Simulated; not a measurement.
## Sharvin conductance of Ta (Im-3m)

Wanted: the ballistic conductance of Ta (Im-3m) along low-index directions, as a figure of merit for narrow wires.

Program: an electronic-structure code. Level of theory: plane-wave DFT, RPBE, PAW files; ballistic transport by layer matching (Landauer), zero bias. Results are calculated unless marked as measured.

**1. The structure**

The structure is cubic, space group Im-3m (No. 229). Conventional cell: a = 3.303 Å, b = 3.303 Å, c = 3.303 Å, α = 90.00°, β = 90.00°, γ = 90.00°. Ta has 8 Ta at 2.86 Å nearest.

**2. Ground state**

A single point of the primitive cell comes first: the pressure and the density of states show where the cell and the Fermi level stand, and the states by energy give velocity sums over the whole Fermi surface.

The input, input.yaml:

```yaml
crystal:
  lattice:
    - [-1.65128, 1.65128, 1.65128]
    - [1.65128, -1.65128, 1.65128]
    - [1.65128, 1.65128, -1.65128]
  atoms:
    - { symbol: Ta, position: [0.0, 0.0, 0.0] }
hamiltonian:
  xc: rpbe
scf:
  occupations: { method: fermi_dirac, width: 0.05 }
kpoints:
  mp_grid: { grid: [17, 17, 17] }
output:
  states_by_energy: { minimum_broadening: 0.025 }
  dos: { projected: false, e_range: [-8, 6], de: 0.05 }
  forces: true
  stress: true
```

The run is started by

```sh
> dft run input.yaml --threads 2 --pin off --max-ram 4096MiB --backend cpu --events-out ev --progress --plain --runs-dir out
```

Numbers of over 12 decimals in the logs are rounded to 6 here.

Log:

```text
Engine: dft, aarch64-unknown-linux-gnu
Pseudopotentials: kind: paw
Pseudopotential: Ta, paw, valence charge 13, recommended cutoff 420 eV (normal), Ta.paw
Functional definition: RPBE
  parameter kappa = 0.804
  parameter beta = 0.066725
  exchange = rpbe_x(kappa = kappa, mu = beta*pi^2/3)
  correlation = pbe_c(beta = beta)
Crystal: 1 atoms, lattice volume = 18.010 Å³
Basis set: ecut = 420 eV, 369 PW (Γ), exchange–correlation on 40×40×40 points (8 copies of the dense FFT grid, shifted against one another)
Bands: 11, of which v1, the nominal top of the filled ones, is band 7 counted from 1 (6 counted from 0)
Symmetry: 48 space group operations
Space group: Im-3m (ITA 229), of the structure as read, at distance tolerance 2.6e-5 Å
k-points: 165 of 4913
Non-local potential: Ta, projectors of the file, l = 0: 3, l = 1: 2, l = 2: 2, l = 3: 1
PAW form: soft (Blöchl's): semilocal exchange-correlation on the pseudo side does not see the compensation charge
PAW frozen core: Ta, regenerated for the run's functional, and the local potential with it (the file was generated under x = pbe(κ = 0.804, μ = 0.219515), c = pbe(β = 0.066725))
PAW one-centre angular grid: Ta, 590 points (default); XC on 64 Gauss nodes
Initial density: superposition of atomic densities (neutral atoms: chi_scale 0, normalization atom), corrected by the library's trained network
Initial wavefunctions: pseudopotential atomic-orbital guess
Functional: x = rpbe, c = pbe(β = 0.066725)
SCF iter   1: F=—  HF=-9944.797849 eV  |F-HF|=—  |Δ(HF+E_count)|=         —  Δρ=2.75e-3  dr2=4.37e-4  ethr=1.77e-3  ⟨swp⟩=5.8  Hψ=10493  notcnv=0
preconditioner: auto → none  [metal: Δε(μ)=0.013 eV  Ē_g=8.329 eV  σ=0.050 eV  W_gap=0.07  n_scr=0 (ndim 8)  ℏωp=19.6 eV  f_vac=0.000  D(μ)=1.32/eV (n_scr^D=12)]
SCF iter   2: F=—  HF=-9944.797943 eV  |F-HF|=—  |Δ(HF+E_count)|=   9.38e-5  Δρ=1.41e-3  dr2=1.26e-4  ethr=3.36e-6  ⟨swp⟩=2.6  Hψ=4000  notcnv=0
SCF iter   3: F=—  HF=-9944.798073 eV  |F-HF|=—  |Δ(HF+E_count)|=   1.30e-4  Δρ=1.78e-4  dr2=1.65e-6  ethr=9.67e-7  ⟨swp⟩=2.0  Hψ=2861  notcnv=0
SCF iter   4: F=—  HF=-9944.798077 eV  |F-HF|=—  |Δ(HF+E_count)|=   3.68e-6  Δρ=6.28e-5  dr2=1.79e-7  ethr=1.27e-8  ⟨swp⟩=1.0  Hψ=1797  notcnv=0
iter 5 did not close the SCF: its close was put off for the readings that it lacked (scf_convergence_deferred on its scf_iter line)
SCF iter   5: F=-9944.798077 eV  HF=-9944.798077 eV  |F-HF|=8.01e-9  |Δ(HF+E_count)|=   4.62e-8  Δρ=1.54e-5  dr2=1.36e-8  ethr=1.38e-9  ⟨swp⟩=2.3  Hψ=2706  notcnv=0
SCF iter   6: F=-9944.798077 eV  HF=-9944.798077 eV  |F-HF|=1.91e-10  |Δ(HF+E_count)|=   5.81e-9  Δρ=2.38e-6  dr2=3.45e-10  ethr=1.05e-10  ⟨swp⟩=2.2  Hψ=5873  notcnv=0
SCF 1 converged in 6 iterations: F = -9944.798077 eV  dr2 = 3.45e-10
  greatest PAW one-centre occupation: 0.999 electrons in one spin orbital (limit 2), on the Ta atom at site 0 (counted from 0), in its partial waves of l = 0
NSCF: frozen V_eff on 8 k-points
SCF converged after 6 iterations
Free energy (F): -9944.798077 eV
Harris-Foulkes:  -9944.798077 eV  (|F-HF|=1.91e-10)
Internal energy: -9944.787292 eV  (E = F + TS)
E sigma→0 (E₀):  -9944.792684 eV
Entropy (-TS):   -0.010785 eV (-10.785 meV/atom)
Fermi energy:    18.737895 eV
--- Per-component energies (eV) ---
  E_band       = -102.310579
  E_kinetic    = 366.353567
  E_local      = -546.596228  (includes V_loc(G=0)·N_el)
  E_nonlocal   = 14.008556
  E_hartree    = 190.119548
  E_xc         = -218.905395
  E_vxc        = -204.108965  (∫ρ·V_xc dr)
  E_paw        = -8408.928231  (= ΣΔE_a)
  E_vpaw       = -112.206499  (= ΣTr[D̂ρ^β])
  E_aug_tail   = 0.000162  (compensation charges beyond the density's cutoff)
  E_ewald      = -1340.811443
  E_core_change = -0.027827  (= ΣΔE_core)
  E_smearing   = -0.010785  (= −TS)
  E_closure    = -0.000000  (closes the sum)
  Σ components = -9944.798077   (vs F -9944.798077, Δ=0.00e0)
--- Forces (eV/Å), atoms counted from 1 ---
  atom   1  Ta     0.00000000     0.00000000    -0.00000000
  max |Σ_I F_I| component: 4.93e-32 eV/Å
--- Stress (GPa, compression-positive) ---
        6.518959       0.000000      -0.000000
        0.000000       6.518959      -0.000000
        0.000000       0.000000       6.518959
  P = ⅓ Tr σ = 6.5190 GPa (65.190 kbar)
--- Band table (eV; the first three rows and the last of 165) ---
  k-point 0: bands = [... 3 lower, -14.3158, 10.8316, 19.4853, 19.4853, 19.4853, 22.7656, 22.7656, 33.3340]
  k-point 1: bands = [... 3 lower, -14.3160, 10.9856, 19.3837, 19.4561, 19.6370, 22.5979, 22.7655, 33.4741]
  k-point 2: bands = [... 3 lower, -14.3167, 11.4298, 19.1068, 19.3294, 20.0868, 22.2639, 22.7748, 33.8202]
  k-point 164: bands = [... 3 lower, -15.1258, 14.9757, 14.9940, 25.0466, 25.0466, 25.5031, 27.0604, 27.9477]
```

Wall time 72 s (2 threads of Arm Neoverse V1, shared host); peak memory 0.81 GiB; 2.3 min of CPU time.

In the SCF lines HF is the Harris–Foulkes energy and dr2 the Hartree energy of the density residual, in eV; the loop may stop once dr2 is under the threshold and the program's other checks hold. Hψ counts applications of the Hamiltonian.

Numbers from this step:

| Item | Value |
| --- | --- |
| free energy | -9944.7981 eV |
| energy at zero smearing | -9944.7927 eV |
| Fermi energy | 18.74 eV |
| pressure | 6.519 GPa |

The density of states has structure finer than the step of the table below, so its rows give means over 0.5 eV, whole bins alone (the curve runs from -8 to 4.6 eV). Peaks (eV: height): -2.90: 1.25, -1.40: 2.90, -0.25: 2.17, 3.90: 1.28.

Cut short of the highest computed levels, where the bands run out. The density of states by energy, zero at the Fermi level; means over each step:

energy (eV), density of states (states/eV a cell) and a bar:
```
     -7.5       0.04 
     -7.0       0.06 
     -6.5       0.09 #
     -6.0       0.12 #
     -5.5       0.15 ##
     -5.0       0.20 ###
     -4.5       0.38 ######
     -4.0       0.64 ###########
     -3.5       0.78 ##############
     -3.0       1.08 ###################
     -2.5       0.68 ############
     -2.0       0.36 ######
     -1.5       1.64 ##############################
     -1.0       1.43 ##########################
     -0.5       1.54 ############################
      0.0       1.44 ##########################
      0.5       0.77 ##############
      1.0       0.31 #####
      1.5       0.28 ####
      2.0       0.55 ##########
      2.5       0.74 #############
      3.0       0.88 ################
      3.5       1.10 ####################
      4.0       1.13 #####################
```

The pressure of 6.5 GPa shows that this functional would expand the cell, by an amount that the stiffness sets; the lattice is kept as given.

**3. Current along the normal of (100)**

The cell is set up so that its first two vectors span the (100) plane. A perfect crystal passes every channel, so the count of right-moving states at the Fermi level is the result. The mesh across the current, 26×26, is finer than the density's, because channels open and close sharply across the zone. Energies from -0.27 to 0.27 eV in steps of 0.036 eV cover the slope of the Fermi function at 300 K, so the program can form a conductance.

System of this step: Ta. It takes space group Im-3m (No. 229, cubic). The conventional cell has a = 3.303 Å, b = 3.303 Å, c = 3.303 Å, α = 90.00°, β = 90.00°, γ = 90.00°. Nearest to Ta lie 8 Ta at 2.86 Å. built on the (1 0 0) plane.

The input, input.yaml:

```yaml
crystal:
  lattice:
    - [3.30256, 0.0, 0.0]
    - [0.0, 3.30256, 0.0]
    - [0.0, 0.0, 3.30256]
  atoms:
    - { symbol: Ta, position: [0.0, 0.0, 0.0] }
    - { symbol: Ta, position: [0.5, 0.5, 0.5] }
hamiltonian:
  xc: rpbe
scf:
  occupations: { method: fermi_dirac, width: 0.05 }
kpoints:
  mp_grid: { grid: [12, 12, 12] }
output:
  transmission:
    leads: [[0, 0]]
    kmesh: [26, 26]
    e_range: [-0.27, 0.27]
    de: 0.036
```

Log:

```text
[...]
Crystal: 2 atoms, lattice volume = 36.021 Å³
Basis set: ecut = 420 eV, 739 PW (Γ)
Bands: 17, of which v1, the nominal top of the filled ones, is band 13 counted from 1 (12 counted from 0)
Symmetry: 96 space group operations
[...]
k-points: 84 of 1728
[...]
SCF iter   1: F=—  HF=-19889.591330 eV  |F-HF|=—  |Δ(HF+E_count)|=         —  Δρ=2.73e-3  dr2=8.20e-4  ethr=1.77e-3  ⟨swp⟩=5.4  Hψ=6371  notcnv=0
[...]
SCF iter   6: F=-19889.592553 eV  HF=-19889.592553 eV  |F-HF|=1.82e-11  |Δ(HF+E_count)|=   4.28e-8  Δρ=3.90e-7  dr2=1.15e-11  ethr=1.40e-10  ⟨swp⟩=1.0  Hψ=4288  notcnv=0
SCF 1 converged in 6 iterations: F = -19889.592553 eV  dr2 = 1.15e-11
[...]
transmission: 55 of 525 steps passed
transmission: 105 of 525 steps passed
[...]
transmission: 525 of 525 steps passed
SCF converged after 6 iterations
Free energy (F): -19889.592553 eV
[...]
Internal energy: -19889.569885 eV  (E = F + TS)
E sigma→0 (E₀):  -19889.581219 eV
Entropy (-TS):   -0.022668 eV (-11.334 meV/atom)
Fermi energy:    18.726792 eV
[...]
--- Band table (eV; the first three rows and the last of 84) ---
  k-point 0: bands = [... 9 lower, 14.9345, 14.9345, 19.4864, 19.4864, 19.4864, 22.7666, 22.7666, 25.5868]
  k-point 1: bands = [... 9 lower, 15.0178, 15.0531, 19.4627, 19.4627, 19.5600, 22.4985, 22.8566, 24.6813]
  k-point 2: bands = [... 9 lower, 15.2667, 15.3694, 19.4125, 19.4125, 19.7794, 21.7913, 23.1105, 23.4088]
  k-point 83: bands = [... 9 lower, 17.4976, 17.4976, 17.4976, 17.4976, 17.4976, 23.8595, 23.8595, 23.8595]
--- Transmission ---
  basis      : 97 plane waves across, 5 finite elements along
  points     : 105, standing for a mesh of 26 x 26
  filling    : by the input's occupations and mesh, since the crystals that have channels conduct as metals do. If one of these is a semiconductor, that mesh has misplaced its level
  energies   : 16 from -0.270000 to 0.270000 eV about the Fermi level, 0.036000 eV apart; the leads are filled to 0.000000 eV, and channels, transmission and decay are at 0.018000 eV
  crystal 0  : Ta2, at the sites [0, 0], period 3.3026 Å: whole cells are its period
    offset         : up to 0.0000 Å between an atom of the period and one for which it stands
    filled         : 0.9 meV under the level at which it is neutral
    channels       : 2.513314e0 a spin
    conductance    : 1.8021e15 S/m² at 300 K; may be off by some 0.0 % by where its bands' edges are placed, 3.0 % from the k-mesh, 0.1 % from the distance to neutral
    slowest decay  : 0.0799 /Å at (0.4231, 0.2692)
```

Elapsed: 88 s, on 2 threads; peak memory 0.32 GiB.

This step gave:

- free energy: -19889.5926 eV
- energy at zero smearing: -19889.5812 eV
- Fermi energy: 18.73 eV
- cell area: 10.91 Å²
- ballistic conductance of the lead: 1.80e15 S/m²
- estimated errors of the lead's conductance: 0, 3, 0.1 % (band edges, k-mesh, distance from neutral)
- lead conductance per cell: 2.537 G₀

Per spin. Table of open channels, zone mean, lead by energy, zero at the Fermi level:

```csv
energy (eV),"open channels, zone mean, lead"
-0.270,3.18
-0.234,3.00
-0.198,3.00
-0.162,2.83
-0.126,2.81
-0.090,2.76
-0.054,2.63
-0.018,2.57
0.018,2.51
0.054,2.47
0.090,2.34
0.126,2.29
0.162,2.25
0.198,2.20
0.234,2.13
0.270,2.04
```

Open channels over k1 and k2. At -0.0180 eV from the Fermi level (the log's summary may quote the solved energy on the other side of it).

Ten even steps from '_' (0.00) to '@' (5.00):
```
==========::====**%%%%%%%%%%%%%%%%%%**====::========
==========::__==****%%%%%%%%%%%%%%****==__::========
========::::__******%%@@@@@@@@@@%%******__::::======
======::::__::::::**@@@@@@@@@@@@@@**::::::__::::====
==::::::__::::::::==**@@@@@@@@@@**==::::::::__::::::
====____::::::::====**************====::::::::____==
======**::::::======**************======::::::**====
==******::::======******************======::::******
%%%%******======**********************======******%%
%%%%%%%%@@************::::::::::************@@%%%%%%
%%%%%%@@@@@@********::::::::::::::********@@@@@@%%%%
%%%%%%@@@@@@********::::::::::::::********@@@@@@%%%%
%%%%%%@@@@@@********::::::::::::::********@@@@@@%%%%
%%%%%%@@@@@@********::::::::::::::********@@@@@@%%%%
%%%%%%@@@@@@********::::::::::::::********@@@@@@%%%%
%%%%%%%%@@************::::::::::************@@%%%%%%
%%%%******======**********************======******%%
==******::::======******************======::::******
======**::::::======**************======::::::**====
====____::::::::====**************====::::::::____==
==::::::__::::::::==**@@@@@@@@@@**==::::::::__::::::
======::::__::::::**@@@@@@@@@@@@@@**::::::__::::====
========::::__******%%@@@@@@@@@@%%******__::::======
==========::__==****%%%%%%%%%%%%%%****==__::========
==========::====**%%%%%%%%%%%%%%%%%%**====::========
==================%%%%%%%%%%%%%%%%%%================
```
Columns: k1 (b1) from -0.5 to 0.462; rows upwards: k2 (b2) from -0.5 to 0.462.

K parallel (0, 0); listed up to 1.5 Å⁻¹. Table of Im kz of the slowest decaying states by energy, zero at the Fermi level:

```csv
energy (eV),decay 1 (Å⁻¹),decay 2 (Å⁻¹),decay 3 (Å⁻¹),decay 4 (Å⁻¹)
-0.270,0.367,0.574,0.586,0.971
-0.234,0.368,0.566,0.575,0.967
-0.198,0.369,0.557,0.565,0.964
-0.162,0.370,0.548,0.555,0.960
-0.126,0.371,0.538,0.544,0.956
-0.090,0.372,0.529,0.533,0.952
-0.054,0.372,0.519,0.522,0.948
-0.018,0.373,0.509,0.510,0.945
0.018,0.374,0.498,0.498,0.941
0.054,0.374,0.486,0.487,0.937
0.090,0.375,0.474,0.476,0.933
0.126,0.376,0.461,0.464,0.929
0.162,0.376,0.448,0.451,0.925
0.198,0.377,0.435,0.438,0.921
0.234,0.377,0.421,0.425,0.917
0.270,0.378,0.406,0.410,0.913
```

The program's largest error estimate for it is 3 %, from the k-mesh.

By hand: G/A = G0 N/A = 7.748×10⁻⁵ S × 2.537 / 10.91×10⁻²⁰ m² = 1.80×10¹⁵ S/m², with N the thermal mean of the channels per spin.

**4. Current along the normal of (110)**

The cell is set up so that its first two vectors span the (110) plane. A perfect crystal passes every channel, so the count of right-moving states at the Fermi level is the result.

This run holds the same structure in another cell (a 3.303 → 2.860 Å, b 3.303 → 2.860 Å, c 3.303 → 4.671 Å, γ 90.0 → 109.5°).

The input, input.yaml:

```yaml
crystal:
  lattice:
    - [2.8601008575, 0.0, 0.0]
    - [-0.9533669525, 2.6965289483, 0.0]
    - [0.0, 0.0, 4.6705251426]
  atoms:
    - { symbol: Ta, position: [0.0, 0.0, 0.0] }
    - { symbol: Ta, position: [0.5, 0.5, 0.5] }
hamiltonian:
  xc: rpbe
scf:
  occupations: { method: fermi_dirac, width: 0.05 }
kpoints:
  mp_grid: { grid: [15, 15, 9] }
output:
  transmission:
    leads: [[0, 0]]
    kmesh: [30, 30]
    e_range: [-0.27, 0.27]
    de: 0.036
```

Log:

```text
[...]
Crystal: 2 atoms, lattice volume = 36.021 Å³
Basis set: ecut = 420 eV, 709 PW (Γ)
Bands: 17, of which v1, the nominal top of the filled ones, is band 13 counted from 1 (12 counted from 0)
Symmetry: 16 space group operations
[...]
k-points: 320 of 2025
[...]
SCF iter   1: F=—  HF=-19889.591865 eV  |F-HF|=—  |Δ(HF+E_count)|=         —  Δρ=2.83e-3  dr2=9.80e-4  ethr=1.77e-3  ⟨swp⟩=5.4  Hψ=24035  notcnv=0
[...]
SCF iter   6: F=-19889.592955 eV  HF=-19889.592955 eV  |F-HF|=1.82e-11  |Δ(HF+E_count)|=   5.10e-8  Δρ=5.54e-7  dr2=4.25e-11  ethr=2.67e-10  ⟨swp⟩=1.0  Hψ=16320  notcnv=0
SCF 1 converged in 6 iterations: F = -19889.592955 eV  dr2 = 4.25e-11
[...]
transmission: 200 of 1928 steps passed
transmission: 392 of 1928 steps passed
[...]
transmission: 1928 of 1928 steps passed
SCF converged after 6 iterations
Free energy (F): -19889.592955 eV
[...]
Internal energy: -19889.571012 eV  (E = F + TS)
E sigma→0 (E₀):  -19889.581984 eV
Entropy (-TS):   -0.021943 eV (-10.971 meV/atom)
Fermi energy:    18.732156 eV
[...]
--- Band table (eV; the first three rows and the last of 320) ---
  k-point 0: bands = [... 9 lower, 14.3649, 17.2016, 19.4836, 19.4848, 19.4860, 20.2849, 22.6503, 22.7651]
  k-point 1: bands = [... 9 lower, 14.3580, 17.2558, 19.3927, 19.4592, 19.6214, 19.9488, 22.6138, 22.7039]
  k-point 2: bands = [... 9 lower, 14.2880, 17.4155, 19.1426, 19.2686, 19.3505, 20.0232, 22.2983, 22.6956]
  k-point 319: bands = [... 9 lower, 15.8053, 16.4428, 17.2101, 19.3405, 20.4468, 20.4565, 20.7657, 25.7737]
--- Transmission ---
  basis      : 67 plane waves across, 8 finite elements along
  points     : 241, standing for a mesh of 30 x 30
[...]
crystal 0  : Ta2, at the sites [0, 0], period 4.6705 Å: whole cells are its period
[...]
filled         : 5.3 meV over the level at which it is neutral
    channels       : 1.736667e0 a spin
[...]
slowest decay  : 0.0452 /Å at (-0.3333, 0.1333)
```

Run time: 3.4 min. Hardware: 2 threads; peak memory 0.41 GiB.

This step gave:

| Property | Result |
| --- | --- |
| free energy | -19889.5930 eV |
| energy at zero smearing | -19889.5820 eV |
| cell area | 7.712 Å² |
| ballistic conductance of the lead | 1.75e15 S/m² |
| estimated errors of the lead's conductance | 0, 3.7, 0.4 % (band edges, k-mesh, distance from neutral) |
| lead conductance per cell | 1.741 G₀ |

Per spin. The open channels, zone mean, lead by energy, zero at the Fermi level:

```csv
energy (eV),"open channels, zone mean, lead"
-0.270,2.10
-0.234,2.06
-0.198,2.02
-0.162,1.96
-0.126,1.89
-0.090,1.83
-0.054,1.80
-0.018,1.75
0.018,1.74
0.054,1.66
0.090,1.63
0.126,1.58
0.162,1.52
0.198,1.49
0.234,1.44
0.270,1.40
```

Open channels over k1 and k2. At -0.0180 eV from the Fermi level (the log's summary may quote the solved energy on the other side of it).

Values, 12 rows by 16 columns, each cell a mean:
```
2.00 2.00 2.00 1.20 1.20 0.99 1.52 2.00 2.00 2.08 2.68 1.61 1.00 1.67 2.00 2.00
2.00 2.00 2.00 1.20 1.20 1.84 0.61 1.20 2.00 2.40 3.00 2.04 1.00 1.19 1.84 2.00
1.00 1.00 1.00 1.00 1.15 1.87 1.12 0.40 0.29 0.93 1.20 1.04 1.00 1.00 1.00 1.00
1.21 1.32 1.80 1.48 2.13 2.48 2.11 2.40 2.69 2.43 2.05 1.73 1.11 1.64 2.55 1.80
2.00 1.25 0.64 0.80 1.89 2.19 2.84 3.00 3.00 3.00 2.87 2.12 1.23 2.13 2.77 2.19
2.00 2.00 1.60 0.16 1.33 2.80 3.00 3.00 3.00 3.00 3.00 2.52 0.53 1.33 2.00 2.00
2.00 2.08 2.20 0.71 1.71 2.80 3.00 3.00 3.00 3.00 2.93 2.16 0.53 0.21 1.84 2.00
2.19 2.85 3.00 1.40 1.73 2.19 2.84 3.00 3.00 2.84 2.19 2.43 1.92 1.49 0.99 0.83
1.00 1.32 1.53 1.00 1.08 1.67 1.80 1.91 1.60 1.60 2.43 2.00 1.21 1.27 1.40 1.40
1.40 1.40 1.05 1.00 1.00 1.53 1.75 0.89 0.43 0.00 1.73 1.41 1.00 1.27 1.40 1.40
2.00 2.00 1.87 1.12 1.32 2.87 2.83 2.00 2.00 1.68 0.69 1.65 1.00 1.67 2.00 2.00
2.00 2.00 2.00 1.20 1.00 2.01 2.08 2.00 2.00 2.00 1.39 1.28 1.00 1.67 2.00 2.00
```
Columns: k1 (b1) from -0.5 to 0.467; rows upwards: k2 (b2) from -0.5 to 0.467.

K parallel (0, 0); listed up to 1.5 Å⁻¹. The Im kz of the slowest decaying states by energy, zero at the Fermi level:

```csv
energy (eV),decay 1 (Å⁻¹),decay 2 (Å⁻¹),decay 3 (Å⁻¹),decay 4 (Å⁻¹)
-0.270,0.113,0.407,0.800,1.19
-0.234,0.0940,0.400,0.792,1.19
-0.198,0.0698,0.392,0.784,1.18
-0.162,0.0284,0.385,0.776,1.18
-0.126,0.378,0.768,1.18,-
-0.090,0.370,0.759,1.17,-
-0.054,0.362,0.750,1.17,-
-0.018,0.354,0.741,1.17,-
0.018,0.346,0.732,1.16,-
0.054,0.337,0.723,1.16,-
0.090,0.329,0.713,1.16,-
0.126,0.320,0.704,1.15,-
0.162,0.310,0.694,1.15,-
0.198,0.301,0.683,1.14,-
0.234,0.291,0.672,1.14,-
0.270,0.281,0.661,1.14,-
```

The ballistic conductance of the lead is 1.7e15 S/m², 2.9 % under the 1.8e15 S/m² of the last finished run, within the error estimates, leads' steps apart, of 3 and 3.7 %.

[end of part 1 of 2]

[Logs are printed without paths, hosts, clocks, repeated set-up lines and the standing remarks that a program may print on its own settings, such as how far it seeks lower states.]

[Hosts, paths, dates, database ids (printed as entryN), source tags and the programs' standing remarks are cut or masked in the printed files.]
